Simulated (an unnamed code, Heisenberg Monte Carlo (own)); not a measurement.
**EuF2: the spin model worked by hand**

The couplings of EuF2 come from one DFT run. What ordering temperature do they give in mean field, and can the program's values be reproduced by hand?

Main program and level: unnamed code; PBE with U = 6 eV on Eu f; plane-wave spin-polarised DFT, collinear, PAW, exchange couplings from one run's states; PAW set soft_1.

**Measured values to reproduce.**

“Antiferromagnetic Order in the Rare Earth Halide Perovskites CsEuBr3 and CsEuCl3” (2022, arxiv:2207.14330) quotes from earlier work for EuF2, cubic fluorite (earlier literature): ordering temperature (Neel temperature) 1 K [literature value quoted for comparison].

The database entry behind the starting cell differs from later determinations by our own check (about 0.8 % short), so it need not match the best structure at ambient conditions.

## Step 1: The starting structure

It takes space group Fm-3m (No. 225, cubic). The conventional cell has a = 5.796 Å, b = 5.796 Å, c = 5.796 Å, α = 90.00°, β = 90.00°, γ = 90.00°. Nearest to Eu lie 8 F at 2.51 Å. Nearest to F lie 4 Eu at 2.51 Å. Farther neighbours and most contacts between anions are not listed.

## Step 2: Given

The input, input.yaml:

```yaml
crystal:
  lattice:
    - [0.0, 2.898, 2.898]
    - [5.796, 0.0, 5.796]
    - [5.796, 2.898, 2.898]
  atoms:
    - { symbol: Eu, position: [0.0, 0.0, 0.0], spin: 6.8 }
    - { symbol: Eu, position: [0.0, 0.5, 0.0], spin: -6.8 }
    - { symbol: F, position: [0.25, 0.0, 0.25] }
    - { symbol: F, position: [0.25, 0.5, 0.25] }
    - { symbol: F, position: [0.75, 0.0, 0.75] }
    - { symbol: F, position: [0.75, 0.5, 0.75] }
magnetization:
  spin_polarized: true
kpoints:
  mp_grid: { grid: [8, 4, 8] }
  band_path:
    path:
      - [0.0, 0.0, 0.0]
      - [0.0, 0.5, 0.0]
      - [0.5, 1.0, 0.5]
      - [0.0, 0.0, 0.0]
      - [0.0, 0.5, 0.5]
      - [0.0, 1.0, 0.5]
      - [0.5, 1.5, 1.0]
    npoints: 11
hamiltonian:
  xc: pbe
  hubbard:
    sites: [{ species: Eu, l: f, u_eff: 6.0 }]
    projectors: ortho-atomic
  pseudopotentials: { kind: paw, paw: { folder: soft_1 } }
scf:
  occupations: { method: fermi_dirac, width: 0.05 }
  lower_state_search: "off"
output:
  write_bands: true
  eigenstates:
    nscf_kmesh: { grid: [10, 5, 10] }
    top_band: c93
    exchange_couplings: { magnetic: [{ species: Eu }] }
checkpoint:
  read: ground.run
```

Started as:

```
$ dft run input.yaml --threads 4 --pin off --max-ram 8192MiB --backend cpu --events-out ev --progress --plain --runs-dir out
```

Numbers of over 12 decimals in the logs are rounded to 6 here.

Output:

```text
[...]
k-point 1 ↑: bands = [... 27 lower, 8.9553, 8.9684, 8.9844, 9.0735, 12.0589, 12.8733, 14.5415, 14.7581, ... 11 higher]
  k-point 2 ↑: bands = [... 27 lower, 8.9121, 8.9427, 8.9905, 9.0725, 13.0168, 13.2672, 14.5108, 14.7905, ... 11 higher]
  k-point 38 ↓: bands = [... 27 lower, 8.9263, 8.9263, 8.9446, 9.1641, 12.8603, 13.4358, 14.9733, 15.1988, ... 11 higher]
Occupation matrices written to <dir>
[key lines of the parts left out:]
SCF converged after 2 iterations
Magnetization: 0.0000 μB (31.0000 up, 31.0000 down)
Free energy (F): -20778.415050 eV
Fermi energy:    10.521335 eV
```

Run time: 12 min. Hardware: 4 threads of Arm Neoverse V1, shared host; peak memory 3.6 GiB.

This run about the antiferromagnetic state, at constrained moments, gave the couplings below. The convention is E = −Σ J_ij e_i·e_j over ordered pairs of unit vectors, so every pair counts twice and J > 0 favours parallel moments. The Eu atoms that carry the moments see the same couplings, so one of them stands for all; s is +1 for neighbours whose moment is parallel in this state and −1 for opposed ones.

```tsv
distance (Å)	neighbours z	s	J (meV)
4.10	4	+1	-0.00658
4.10	8	-1	-0.0819
5.80	6	+1	-0.00687
```

Shells beyond 5.80 Å are left out: from this cut on the running sum stays, over the next shells, within 2.5 % of the sum out to 10.8 Å, so closeness to the program's value is partly built in; the exercise shows the formula.

## Step 3: Mean-field temperature

In mean field each spin sees h = 2 J₀ m along its own direction, with J₀ = Σ z s J (the 2 comes from counting each pair twice). For classical unit spins m = coth x − 1/x with x = h/k_BT, which is x/3 for small x, so order sets in at k_BT = 2 J₀/3.

| distance (Å) | z × s × J | term (meV) | running J₀ (meV) | 2 J₀/3k_B (K) |
| --- | --- | --- | --- | --- |
| 4.10 | 4 × (+1) × (-0.00658) | -0.0263 | -0.0263 | -0.204 |
| 4.10 | 8 × (-1) × (-0.0819) | 0.655 | 0.629 | 4.87 |
| 5.80 | 6 × (+1) × (-0.00687) | -0.0412 | 0.588 | 4.55 |

With k_B = 0.08617 meV/K: T = 2 × 0.5877 / (3 × 0.08617) = 4.55 K. The program, summing all shells, gives 4.55 K.

## Step 4: Energies of other orders

The energy of a collinear order is −Σ z s J a spin, with the signs s of that order. Summed by program over every pair out to 10.8 Å, against the free energies of self-consistent runs at a smearing of 0.05 eV (meV a magnetic atom, above «antiferro q=(0,1/2,1/2) +−»; q in fractions of the reciprocal vectors of the smallest cell):

| typed order | from the couplings | self-consistent | largest moment (μB) |
| --- | --- | --- | --- |
| antiferro q=(0,0,1/2) +− | 0.547 | 0.0330 | 6.78 |
| ferro + | 1.32 | 0.783 | 6.78 |

## Step 5: Outcome

| Quantity | Value |
| --- | --- |
| J₀ from the table | 0.588 meV |
| mean-field temperature by hand | 4.55 K |
| mean-field temperature of the program | 4.55 K |

The table gives J₀ = 0.588 meV and a mean-field temperature of 4.55 K, 0.14 % from the program's value. Summed by distance, the neighbours at 4.10 Å support the order most, with 0.629 meV. The negative terms, 2 of 3, work against the order and lower J₀ by 0.0675 meV together. The couplings miss the energies of the other orders by up to 1557 %; leaving out the last 1 Å of pairs moves the sums by under 0.01 meV. Fluctuations lower the estimate: 3.14 K by Tyablikov, 3.25 K by Monte Carlo (own code), smoothed heat-capacity peak and 3.53 K by its susceptibility peak, against 4.55 K in mean field. Possible causes of the miss against experiment: the U used is a customary value; the sums over empty bands are not converged.

**Limits.** The temperatures are classical; the common factor (S+1)/S = 1.3 would raise each of them and widen every miss. On simple test lattices, Monte Carlo cells of this size put the heat-capacity peak about 5 % under the transition. This exercise is set only for crystals whose listed pairs give the program's mean-field value within 4 %, so that agreement is no test of the method. Temperatures are for classical spins of fixed length. Couplings of f moments are uncertain: rigid ones can be several times the constrained ones, and both can miss. Leaving out the upper third of the empty bands moves the rigid couplings of this run by 30 % of the largest, so the sums are far from converged. The cell is a database entry; whether it is the phase that this substance takes at low temperature was not checked, so the results belong to this structure alone. The program's own search for lower states was off in the run that this rests on. The 4f shell is half filled, so it carries no orbital moment to first order.

Calculation against experiment:

| quantity | measured | mean field, by hand | Tyablikov | Monte Carlo (own code), smoothed heat-capacity peak | its susceptibility peak |
| --- | --- | --- | --- | --- | --- |
| ordering temperature (K) | 1 | 4.5 (+354.7 %) | 3.1 (+213.7 %) | 3.2 (+224.6 %) | 3.5 (+252.5 %) |

Measured values from arxiv:2207.14330 (2022).

**Verdict.** For the ordering temperature, of the levels listed nearest comes Tyablikov (+213.7 %, a clear miss) and farthest mean field, by hand (+354.7 %, a clear miss). No cell relaxation is part of this session. Limits of convergence are named above.

[Logs and program files are shortened in this print: banners, set-up blocks, solver, clock and traceback lines can be left out without a mark of their own.]

[Logs are printed without paths, hosts, clocks, repeated set-up lines and the standing remarks that a program may print on its own settings, such as how far it seeks lower states.]

[Hosts, paths, dates, database ids (printed as entryN), source tags and the programs' standing remarks are cut or masked in the printed files.]

[Where a cell is said to come from a database of computed structures, the database is the Materials Project.]
